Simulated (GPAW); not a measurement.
# Quasiparticle renormalisation factor of cubic SrTiO₃ from the valence density and ε∞

## Problem

Cubic SrTiO₃ is a common substrate and channel material of oxide electronics. In photoemission from the top of its valence band, only a fraction $Z$ of the spectral weight of a state lies in the sharp quasiparticle peak. The same factor scales the correction when a Kohn–Sham level is turned into a quasiparticle energy by a linearised $GW$ calculation. Can $Z$ near the gap be found from the valence density and the electronic dielectric constant alone?

| quantity | symbol | value | unit | origin |
| --- | --- | --- | --- | --- |
| volume of the cell | $V$ | 59.56 | Å³ | from the cell |
| valence electrons in the cell: 1 Sr × 2 + 1 Ti × 4 + 3 O × 6 | $N$ | 24 | – | counted from the periodic table |
| origin of the cell | $\text{cell}$ | measured (diffraction) | – | structure |
| k-point mesh of the calculation | $\mathbf{k}$ | 4×4×4 | – | setting of the run |
| electronic dielectric constant with local fields from a separate response run (10×10×10 mesh), mean | $\varepsilon_\infty$ | 5.588 | – | computed [1] |
| Kohn-Sham gap on the mesh | $E_g$ | 1.901 | eV | computed [2] |
| frequency treatment of the reference | $\omega$ | full frequency, Hilbert transform | – | setting of the run |

[1] Computed: GPAW 26.7.0, DFT, PBE, plane-wave PAW (GPAW data sets), scalar-relativistic, linear-response TDDFT, optical limit.

[2] Computed: GPAW 26.7.0, G0W0 on PBE, plane waves, PAW.

Constants: $\hbar^2/2m_0$ = 3.81 eV Å²; $e^2/4\pi\varepsilon_0$ = 14.4 eV Å; $a_B$ = 0.52918 Å.

The cell is a measured one; starting structures of one or more of the runs came from the Crystallography Open Database. The dielectric constant is computed, not measured.

(a) Replace the screened interaction at each wavenumber by a single pole, and derive the slope of the self-energy at a band edge.

(b) Find the plasma energy and the Thomas–Fermi wavenumber of the valence electrons. How far below a valence peak does the model place the long-wave plasmon satellite?

(c) Evaluate the slope and $Z$.

(d) Compare with a full-frequency $G_0W_0$ calculation, and decide which approximation can account for the difference.

## One pole for the screened interaction

The quasiparticle weight is

$$Z=\frac{1}{1-\Sigma'},\qquad \Sigma'=\frac{\partial\Sigma}{\partial E}.$$

In the $GW$ approximation, $\Sigma$ is built from the Green function and $W=v\,\varepsilon^{-1}$. The bare part $v$ gives exchange, which doesn't depend on energy, so only $W-v$ contributes to the slope.

The first approximation treats the crystal as homogeneous, with one pole at each $q$:

$$\varepsilon^{-1}(q,\omega)-1=\frac{\omega_p^2}{\omega^2-\tilde\omega_q^2},\qquad \tilde\omega_q=\frac{\omega_p}{\sqrt{1-1/\varepsilon(q)}}.$$

The numerator gives the correct high-frequency limit for the valence density, and the static limit fixes $\tilde\omega_q$.

The correlation self-energy then has poles at $\varepsilon'+\hbar\tilde\omega_q$ for empty states $\varepsilon'$ and at $\varepsilon'-\hbar\tilde\omega_q$ for filled ones, with weight $v(q)(1-1/\varepsilon)\hbar\tilde\omega_q/2$. At a band edge $\varepsilon$, both kinds give a negative slope, with the denominator $(\hbar\tilde\omega_q+|\varepsilon-\varepsilon'|)^2$.

The second approximation replaces $|\varepsilon-\varepsilon'|$ by the free recoil energy $\hbar^2q^2/2m_0$. The squared matrix elements then sum to one by closure. With $v(q)=4\pi(e^2/4\pi\varepsilon_0)/q^2$, the angular integration leaves

$$-\Sigma'=\frac{2}{\pi}\frac{e^2}{4\pi\varepsilon_0}\int_0^\infty f(q)\,dq,\qquad f(q)=\frac{(1-1/\varepsilon)\,\hbar\tilde\omega_q}{2\left(\hbar\tilde\omega_q+\hbar^2q^2/2m_0\right)^2}.$$

The third approximation is a model for the static screening:

$$\varepsilon(q)=1+\left[\frac{1}{\varepsilon_\infty-1}+\frac{q^2}{q_{TF}^2}+\left(\frac{\hbar^2q^2/2m_0}{\hbar\omega_p}\right)^2\right]^{-1}.$$

It returns $\varepsilon_\infty$ at long waves and free-electron recoil at short ones. The Thomas–Fermi term joins the two.

## Plasma energy, screening length and satellite

The valence density is

$$n=\frac{N}{V}=\frac{24}{59.56\ \text{Å}^3}=0.4030\ \text{Å}^{-3}.$$

The plasma energy follows from

$$\hbar\omega_p=\sqrt{8\pi n\,\frac{e^2}{4\pi\varepsilon_0}\,\frac{\hbar^2}{2m_0}}=\sqrt{10.13\times14.40\times3.810}\ \text{eV}=23.57\ \text{eV}.$$

The units under the root are Å⁻³ · eV Å · eV Å² = eV². The Thomas–Fermi wavenumber is

$$q_{TF}=\sqrt{\frac{4(3\pi^2n)^{1/3}}{\pi a_B}}=\sqrt{\frac{4\times(11.93)^{1/3}}{1.662}}\ \text{Å}^{-1}=2.345\ \text{Å}^{-1}.$$

At long waves the pole, and with it the satellite's distance below the valence peak, lies at

$$\hbar\tilde\omega_0=\frac{23.57\ \text{eV}}{\sqrt{1-1/5.588}}=26.0\ \text{eV}.$$

## Integration over wavenumber

The integral is taken by the midpoint rule, with nine intervals of 0.5 Å⁻¹ from zero to 4.5 Å⁻¹. The row at $q=0.75$ Å⁻¹ shows the procedure. The recoil is $3.81\times0.75^2=2.14$ eV, and the static screening is

$$\varepsilon=1+\left[\frac{1}{5.588-1}+\frac{0.75^2}{2.345^2}+\left(\frac{2.14}{23.57}\right)^2\right]^{-1},\qquad \frac1\varepsilon=0.247.$$

The pole and the integrand follow:

$$\hbar\tilde\omega_q=\frac{23.57\ \text{eV}}{\sqrt{1-0.247}}=27.2\ \text{eV},\qquad f=\frac{(1-0.247)\times27.2}{2\,(27.2+2.14)^2}\ \text{eV}^{-1}=0.0119\ \text{eV}^{-1}.$$

model screening and integrand at the centres of intervals of 0.5 1/Å (from the model's formulas):

| q (1/Å) | 1/ε | ħω̃ (eV) | recoil (eV) | integrand (1/eV) |
| --- | --- | --- | --- | --- |
| 0.25 | 0.187 | 26.1 | 0.238 | 0.0153 |
| 0.75 | 0.247 | 27.2 | 2.14 | 0.0119 |
| 1.25 | 0.361 | 29.5 | 5.95 | 0.00750 |
| 1.75 | 0.505 | 33.5 | 11.7 | 0.00406 |
| 2.25 | 0.644 | 39.5 | 19.3 | 0.00203 |
| 2.75 | 0.755 | 47.6 | 28.8 | 9.99×10⁻⁴ |
| 3.25 | 0.835 | 58.0 | 40.2 | 4.96×10⁻⁴ |
| 3.75 | 0.888 | 70.4 | 53.6 | 2.56×10⁻⁴ |
| 4.25 | 0.923 | 84.9 | 68.8 | 1.38×10⁻⁴ |

The last column adds up to 0.0427 eV⁻¹. The part beyond 4.5 Å⁻¹ is below one per cent. Hence

$$-\Sigma'=\frac{2\times14.40}{\pi}\times0.0427\times0.5=0.196,\qquad Z=\frac{1}{1+0.196}=0.836.$$

| step | symbol | value | unit |
| --- | --- | --- | --- |
| valence-electron density | $n$ | 0.4030 | 1/Å³ |
| free-electron plasma energy | $\hbar\omega_p$ | 23.57 | eV |
| Thomas-Fermi wavenumber | $q_{TF}$ | 2.345 | 1/Å |
| sum of the integrand | $\sum f$ | 0.0427 | 1/eV |
| minus the slope | $-\Sigma'$ | 0.196 | – |
| renormalisation factor | $Z$ | 0.836 | – |
| energy of the plasmon satellite below a valence peak, long-wave limit | $\hbar\tilde\omega_0$ | 26.0 | eV |

## Comparison with full-frequency $G_0W_0$

| quantity | model | reference value | unit | model less reference |
| --- | --- | --- | --- | --- |
| Z, against G₀W₀ at the valence-band top | 0.836 | 0.719 (a) | – | +0.117 (+16.3 %) |
| Z, against the conduction-band bottom | 0.836 | 0.722 (a) | – | +0.114 (+15.8 %) |
| slope, against the mean of the two edges | 0.196 | 0.388 (a) | – | −0.192 (−49 %) |

(a) Full calculation, as in [2].

The reference is itself a calculation, $G_0W_0$ on PBE states; its slope follows from its $Z$ through $-\Sigma'=1/Z-1$. The estimate of $Z$ is about 16 % too high, but the slope is the sharper test, because $Z$ is one even without any correlation. The model finds only about half of the slope. In the reference the two edges agree to well within one per cent, so giving them a common $Z$ is not the fault.

**The dielectric constant is too weak a lever.** At long waves the slope varies as $(1-1/\varepsilon_\infty)^{3/2}$. An error of 10 % in $\varepsilon_\infty$ would change it by only about 3 %.

**The recoil can explain only part.** The edge states belong to fairly narrow O 2p and Ti 3d bands, for which free recoil may be too large. Dropping it altogether multiplies $f$ by $(1+\hbar^2q^2/2m_0\hbar\tilde\omega_q)^2$. This factor is below 1.2 in the first two rows, which hold nearly two thirds of the sum. Over the whole column the gain is about a third, where a doubling is needed.

**The single pole errs in the right direction and can err widely.** Let the true response at one $q$ have several poles $\Omega_i$, carrying shares $p_i$ of the static screening, with $\sum p_i=1$. The high-frequency limit requires $\sum p_i\Omega_i^2=\tilde\omega_q^2$. With recoil neglected, the slope is proportional to $\sum p_i/\Omega_i$. Since $1/\Omega$ is a convex function of $\Omega^2$,

$$\sum_i\frac{p_i}{\Omega_i}\ \ge\ \frac{1}{\tilde\omega_q}.$$

For a given density and static screening, one pole therefore gives the smallest possible slope wherever recoil is small.

In SrTiO₃ the spread of energies is wide: transitions from O 2p to Ti 3d start near the Kohn–Sham gap of 1.901 eV, far below the model's pole. If a third of the static screening sat at a quarter of the pole energy, and the rest moved up to keep the second sum, the long-wave part of the slope would nearly double. At larger $q$, free recoil would reduce the gain. The sign of this error is thus argued; that it supplies most of the missing slope is a conjecture.

Counting semicore electrons in the same single pole would not help. It would raise $\omega_p$ and so lower the long-wave part of the slope, which dominates.

The valence density and $\varepsilon_\infty$ therefore do not suffice for a quantitative $Z$ in SrTiO₃. They give a value that is too close to one, and a level correction scaled with it would come out about 16 % too large.

## Range of validity

The formula is meant for states at the band edges of an undoped bulk insulator whose loss spectrum is dominated by one plasmon peak. SrTiO₃ fails the last condition; there the full frequency dependence of $W$ has to be used. Away from the edges $Z$ can change quickly: in the full calculation, a conduction state two to three electronvolts above the band bottom has a $Z$ of only about 0.4.

- **Temperature.** The electronic slope hardly changes while the thermal energy is far below the gap. The slight tetragonal distortion on cooling alters the density and $\varepsilon_\infty$ little.
- **Coupling to the lattice.** SrTiO₃ is strongly polar and has a soft mode. Within phonon energies of a band edge, polaron formation removes further weight from the peak, which neither this model nor the reference contains.
- **Doping.** Free carriers add a low-energy plasmon and complete the screening at long waves. A second pole is then needed.
- **Size.** In films a few cells thick, the interaction is no longer screened as in the bulk, and $v(q)$ and $\varepsilon(q)$ must be replaced by those of a layer.
- **Correlation.** In related oxides with partly filled, narrow d bands, local repulsion governs $Z$, and an expansion in a plasmon-screened interaction loses its footing.

Measured cost of this study's runs, whether or not they are used above (GPAW, PBE, SrTiO3, 5 atoms), on shared hosts:

| run | k-mesh | cutoff | bands | screening cutoff | frequencies | local-field cutoff | hardware | wall time |
| --- | --- | --- | --- | --- | --- | --- | --- | --- |
| SCF | 6×6×6 | 600 eV | – | – | – | – | 4 MPI ranks of Arm Neoverse V1 | 11 s |
| states at fixed density | 4×4×4 | 600 eV | 895 | – | – | – | 4 MPI ranks of Arm Neoverse V1 | 43 s |
| G0W0 | 4×4×4 | 600 eV | 411 | 210 eV | full frequency | – | 4 MPI ranks of Arm Neoverse V1 | 17 min |
| SCF | 6×6×6 | 450 eV | – | – | – | – | 1 thread of Intel Xeon Platinum 8259CL at 2.50GHz (Skylake/Cascade Lake) | 14 s |
| states at fixed density | 10×10×10 | 450 eV | – | – | – | – | 1 thread of Intel Xeon Platinum 8259CL at 2.50GHz (Skylake/Cascade Lake) | 46 s |
| dielectric function | 10×10×10 | 450 eV | – | – | – | 60 eV | 1 thread of Intel Xeon Platinum 8259CL at 2.50GHz (Skylake/Cascade Lake) | 16 s |

Each time is that of one step. Some steps read the files of earlier runs, which need not all be listed here.
